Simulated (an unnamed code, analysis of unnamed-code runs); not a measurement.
# LaNbO4 (C2/c): the host for defect calculations, part 3 of 3

Before any defect goes in: LaNbO4 (C2/c) at rest, and how it screens a charge.

unnamed code; plane-wave PAW DFT, LDA; relaxation of the host's cell and atoms (the session's first sound run).

So far. Step 3 (Dielectric tensors of the host): The principal values of the electronic dielectric tensor are 4.81, 4.83 and 5.38. The principal values of the static dielectric tensor are 15.08, 15.92 and 33.38.

### Step 7. Defect free supercell relaxed from displaced atoms

This step: plane-wave PAW DFT, LDA; relaxation of the defect-free supercell from random displacements, a test of the host's stability (unnamed code).

Contents of pristine.rattled/input.yaml:

```yaml
crystal:
  lattice:
    - [3.5788235205, -5.6333765809, 0.0346514704]
    - [3.5788235205, 5.6333765809, 0.0346514704]
    - [-6.5993718676, 0.0, 7.7802318486]
  atoms:
    - { symbol: La, position: [0.6314515945, 0.3685484055, 0.375] }
    - { symbol: La, position: [0.3685484055, 0.6314515945, 0.125] }
    - { symbol: Nb, position: [0.0981265334, 0.9018734666, 0.375] }
    - { symbol: Nb, position: [0.9018734666, 0.0981265334, 0.125] }
    - { symbol: O, position: [0.7984677416, 0.7375102928, 0.1509928496] }
    - { symbol: O, position: [0.2624897072, 0.2015322584, 0.0990071504] }
    - { symbol: O, position: [0.2015322584, 0.2624897072, 0.3490071505] }
    - { symbol: O, position: [0.7375102928, 0.7984677416, 0.4009928495] }
    - { symbol: O, position: [0.0562581468, 0.6451411197, 0.419007079] }
    - { symbol: O, position: [0.3548588803, 0.9437418532, 0.330992921] }
    - { symbol: O, position: [0.9437418532, 0.3548588803, 0.080992921] }
    - { symbol: O, position: [0.6451411197, 0.0562581468, 0.169007079] }
    - { symbol: La, position: [0.6314515945, 0.3685484055, 0.875] }
    - { symbol: La, position: [0.3685484055, 0.6314515945, 0.625] }
    - { symbol: Nb, position: [0.0981265334, 0.9018734666, 0.875] }
    - { symbol: Nb, position: [0.9018734666, 0.0981265334, 0.625] }
    - { symbol: O, position: [0.7984677416, 0.7375102928, 0.6509928496] }
    - { symbol: O, position: [0.2624897072, 0.2015322584, 0.5990071504] }
    - { symbol: O, position: [0.2015322584, 0.2624897072, 0.8490071505] }
    - { symbol: O, position: [0.7375102928, 0.7984677416, 0.9009928496] }
    - { symbol: O, position: [0.0562581468, 0.6451411197, 0.919007079] }
    - { symbol: O, position: [0.3548588803, 0.9437418532, 0.830992921] }
    - { symbol: O, position: [0.9437418532, 0.3548588803, 0.580992921] }
    - { symbol: O, position: [0.6451411197, 0.0562581468, 0.669007079] }
basis:
  ecutwfc: 420
  xc_grid: 2
hamiltonian:
  xc: lda
kpoints:
  mp_grid: { grid: [1, 1, 1] }
scf:
  occupations: { method: fermi_dirac, width: 0.01 }
  max_iter: 80
output:
  forces: true
relax:
  f_tol: 0.01
  max_steps: 120
  random_displacement: { amplitude: 0.08, seed: 57 }
checkpoint:
  write: "../pristine.rattled.run"
  compress: false
  write_wavefunctions: false
  write_every: 100000
```

Command:

```
$ dft run input.yaml --threads 4 --pin off --max-ram 7536MiB --backend cpu --events-out ev --progress --plain --runs-dir out
```

Numbers of over 12 decimals in the logs are rounded to 6 here.

Output:

```text
[...]
Crystal: 24 atoms, lattice volume = 316.289 Å³
Basis set: ecut = 420 eV, 6147 PW (Γ), exchange–correlation on 90×90×144 points (8 copies of the dense FFT grid, shifted against one another)
Bands: 120, of which v1, the nominal top of the filled ones, is band 96 counted from 1 (95 counted from 0)
Symmetry: 1 space group operations
k-points: 1
[...]
SCF iter   1: F=—  HF=-50993.776209 eV  |F-HF|=—  |Δ(HF+E_count)|=         —  Δρ=1.66e-2  dr2=7.55e-1  ethr=1.77e-3  ⟨swp⟩=7.0  Hψ=542  notcnv=0
[...]
SCF iter   8: F=-50993.595170 eV  HF=-50993.595170 eV  |F-HF|=3.36e-7  |Δ(HF+E_count)|=   7.31e-7  Δρ=1.59e-5  dr2=6.96e-7  ethr=1.30e-9  ⟨swp⟩=4.0  Hψ=364  notcnv=0
SCF 1 converged in 8 iterations: F = -50993.595170 eV  dr2 = 6.96e-7
[...]
relax step   1: F+E_penalty+E_count = -50993.59516988 eV  Δ(F+E_penalty+E_count) = +0.000e0 eV  max|allowed force component| = 3.652e0 eV/Å  Δτ_max = 0.0000 Å  (8 SCF iters, dr2 threshold 2.50e-6 eV, accepted)
[...]
relax step   2: F+E_penalty+E_count = -50994.95004361 eV  Δ(F+E_penalty+E_count) = -1.355e0 eV  max|allowed force component| = 1.120e0 eV/Å  Δτ_max = 0.1959 Å  (7 SCF iters, dr2 threshold 1.00e-4 eV, accepted)
relax step   3: F+E_penalty+E_count = -50995.23815869 eV  Δ(F+E_penalty+E_count) = -2.881e-1 eV  max|allowed force component| = 3.570e-1 eV/Å  Δτ_max = 0.1940 Å  (7 SCF iters, dr2 threshold 7.84e-5 eV, accepted)
relax step   4: F+E_penalty+E_count = -50995.11952485 eV  Δ(F+E_penalty+E_count) = +1.186e-1 eV  max|allowed force component| = 7.561e-1 eV/Å  Δτ_max = 0.1663 Å  (7 SCF iters, dr2 threshold 1.20e-5 eV, rejected (line search))
relax step   5: F+E_penalty+E_count = -50995.34054129 eV  Δ(F+E_penalty+E_count) = -1.024e-1 eV  max|allowed force component| = 1.225e-1 eV/Å  Δτ_max = 0.0832 Å  (9 SCF iters, accepted)
relax step   6: F+E_penalty+E_count = -50995.35899241 eV  Δ(F+E_penalty+E_count) = -1.845e-2 eV  max|allowed force component| = 9.889e-3 eV/Å  Δτ_max = 0.0440 Å  (7 SCF iters, dr2 threshold 1.52e-6 eV, accepted)
[...]
SCF iter   4: F=-50995.358992 eV  HF=-50995.358992 eV  |F-HF|=7.93e-10  |Δ(HF+E_count)|=   1.32e-8  Δρ=8.49e-7  dr2=2.67e-9  ethr=5.21e-11  ⟨swp⟩=4.0  Hψ=352  notcnv=0
SCF 7 converged in 4 iterations: F = -50995.358992 eV  dr2 = 2.67e-9
relax step   7: F+E_penalty+E_count = -50995.35899247 eV  Δ(F+E_penalty+E_count) = -5.955e-8 eV  max|allowed force component| = 9.684e-3 eV/Å  Δτ_max = 0.0000 Å  (4 SCF iters, accepted)
SCF converged after 4 iterations
Free energy (F): -50995.358992 eV
[...]
Internal energy: -50995.358992 eV  (E = F + TS)
E sigma→0 (E₀):  -50995.358992 eV
Fermi energy:    11.175407 eV
[...]
--- Forces (eV/Å), atoms counted from 1 ---
  atom   1  La     0.00175266    -0.00968385    -0.00320588
  atom   2  La     0.00163801     0.00358295     0.00092071
  atom   3  Nb    -0.00359669    -0.00513842    -0.00046681
  atom   4  Nb    -0.00094327     0.00126014    -0.00732004
  atom   5  O      0.00850215     0.00182057    -0.00184295
  atom   6  O     -0.00088912    -0.00219959     0.00412428
  atom   7  O     -0.00030517     0.00550754     0.00435654
  atom   8  O      0.00519561     0.00217992    -0.00572991
  atom   9  O     -0.00030344     0.00553205     0.00000519
  atom  10  O     -0.00241647     0.00530037    -0.00015576
  atom  11  O      0.00023101    -0.00376342    -0.00067707
  atom  12  O     -0.00132111    -0.00516620     0.00581388
  atom  13  La    -0.00018181    -0.00331205     0.00366345
  atom  14  La     0.00027761     0.00646124     0.00360797
  atom  15  Nb    -0.00078833    -0.00106151     0.00352708
  atom  16  Nb     0.00273714     0.00241874     0.00628344
  atom  17  O      0.00064372    -0.00623038    -0.00675604
  atom  18  O     -0.00604849    -0.00349714     0.00100512
  atom  19  O     -0.00447635     0.00314563    -0.00222908
  atom  20  O      0.00244459     0.00489661    -0.00293074
  atom  21  O     -0.00177981     0.00263175     0.00080124
  atom  22  O     -0.00037656     0.00164617    -0.00357707
  atom  23  O     -0.00328197    -0.00327285    -0.00074081
  atom  24  O      0.00329023    -0.00305623     0.00152358
  max |Σ_I F_I| component: 4.15e-6 eV/Å
--- Relaxed structure (7 steps of the walk, 6 accepted, 0 SCFs on fresh bases) ---
  F+E_penalty+E_count = -50995.35899247 eV   max|allowed force component| = 9.684e-3 eV/Å
  atoms:
    - { symbol: La, position: [0.633484, 0.374767, 0.378129] }
    - { symbol: La, position: [0.373421, 0.634677, 0.128062] }
    - { symbol: Nb, position: [0.101561, 0.906696, 0.378055] }
    - { symbol: Nb, position: [0.905396, 0.102751, 0.128062] }
    - { symbol: O, position: [0.799897, 0.734175, 0.153326] }
    - { symbol: O, position: [0.273530, 0.208050, 0.102881] }
    - { symbol: O, position: [0.206693, 0.274556, 0.352832] }
    - { symbol: O, position: [0.733160, 0.801231, 0.403373] }
    - { symbol: O, position: [0.074139, 0.671071, 0.438723] }
    - { symbol: O, position: [0.337262, 0.934126, 0.317497] }
    - { symbol: O, position: [0.932900, 0.338448, 0.067515] }
    - { symbol: O, position: [0.669603, 0.075221, 0.188545] }
    - { symbol: La, position: [0.633399, 0.374619, 0.878008] }
    - { symbol: La, position: [0.373364, 0.634627, 0.628042] }
    - { symbol: Nb, position: [0.101544, 0.906703, 0.878103] }
    - { symbol: Nb, position: [0.905352, 0.102713, 0.628074] }
    - { symbol: O, position: [0.800114, 0.734695, 0.653386] }
    - { symbol: O, position: [0.273659, 0.208162, 0.602856] }
    - { symbol: O, position: [0.206880, 0.274913, 0.852883] }
    - { symbol: O, position: [0.733278, 0.801259, 0.903351] }
    - { symbol: O, position: [0.074022, 0.670966, 0.938638] }
    - { symbol: O, position: [0.337262, 0.934187, 0.817564] }
    - { symbol: O, position: [0.932848, 0.338409, 0.567467] }
    - { symbol: O, position: [0.669635, 0.075194, 0.688631] }
```

Wall time 5.5 s (4 threads of Intel Xeon Platinum 8375C at 2.90GHz (Ice Lake), shared host); peak memory 0.72 GiB; 18 s of CPU time.

Step by step:

```tsv
step	energy less that of the first step (eV)	largest force component (eV/Å)
1	0.0000	3.6523
2	-1.3549	1.1202
3	-1.6430	0.3570
4	-1.5244	0.7561
5	-1.7454	0.1225
6	-1.7638	0.0099
7	-1.7638	0.0097
```

Relaxation step 4 was tried and not accepted.

The atoms that moved most (Å, from the sites as typed, ahead of the random displacement, the mean shift of all atoms taken out):

```tsv
atom	dx	dy	dz	length
O9	0.018	0.038	0.131	0.137
O23	-0.017	-0.038	-0.130	0.137
O11	-0.017	-0.038	-0.130	0.137
O10	-0.017	0.038	-0.130	0.137
O21	0.018	0.038	0.130	0.137
O24	0.017	-0.038	0.130	0.137
O22	-0.017	0.038	-0.130	0.136
O12	0.018	-0.038	0.129	0.136
```

Final coordinates:

```xyz
24
Lattice="3.5788 -5.6334 0.0347 3.5788 5.6334 0.0347 -6.5994 0.0000 7.7802" Properties=species:S:1:pos:R:3 pbc="T T T"
La    1.1129   -1.4575    2.9769
La    2.7627    1.4718    1.0313
Nb    1.1134    4.5356    2.9763
Nb    2.7628   -4.5216    1.0313
O     4.4783   -0.3702    1.2461
O     1.0445   -0.3689    0.8171
O    -0.6062    0.3823    2.7618
O     2.8293    0.3835    3.1915
O    -0.2283    3.3627    3.4392
O     2.4548    3.3624    2.5143
O     4.1044   -3.3488    0.5693
O     1.4213   -3.3484    1.4927
La   -2.1868   -1.4578    6.8660
La   -0.5373    1.4718    4.9212
Nb   -2.1866    4.5358    6.8668
Nb   -0.5372   -4.5216    4.9215
O     1.1809   -0.3685    5.1367
O    -2.2541   -0.3690    4.7071
O    -3.9042    0.3833    6.6523
O    -0.4697    0.3830    7.0815
O    -3.5282    3.3628    7.3286
O    -0.8451    3.3627    6.4049
O     0.8047   -3.3487    4.4591
O    -1.8789   -3.3487    5.3835
```

The relaxation ends 73 meV an atom lower than the displaced start, with a largest force component of 0.0097 eV/Å.

### Step 8. Results

```yaml
primitive_cell_vectors_lengths: 6.674, 6.674, 5.101 Å
electronic_dielectric_constant: principal values (4.81, 4.83, 5.38)
static_dielectric_constant: principal values (15.08, 15.92, 33.38)
gap_on_the_k_mesh_of_the_response_run_pbesol: 3.61 eV
supercell_relaxed_in_its_symmetry_less_the_displaced_and_relaxed_one: 0.000 eV
energy_an_atom_at_the_zone_centre_alone_less_that_on_the_dense_mesh: 0.043 eV
```

Step 6: First to last step the energy falls by 0.364 eV; the largest move, 0.14 Å, is that of O12 and 7 other atoms alike. Step 7: The energy fell by 1.764 eV from the randomly displaced start; against the sites as typed, O9 ends farthest off, by 0.14 Å, once the mean shift is taken out. The displaced cell ends within 0.01 eV of the symmetric one relaxed in its symmetry, so no lower structure shows in this supercell. The k-mesh can miss the band edges, so this gap is an upper bound at this level. All at zero temperature.

[Logs are printed without paths, hosts, clocks, repeated set-up lines and the standing remarks that a program may print on its own settings, such as how far it seeks lower states.]

[Hosts, paths, dates, database ids (printed as entryN), source tags and the programs' standing remarks are cut or masked in the printed files.]

[Runs of the host that timed out are not shown.]

[For some hosts the program warned that the k-mesh of the response run may be too coarse for force constants and the static dielectric constant; such warnings are not always shown.]
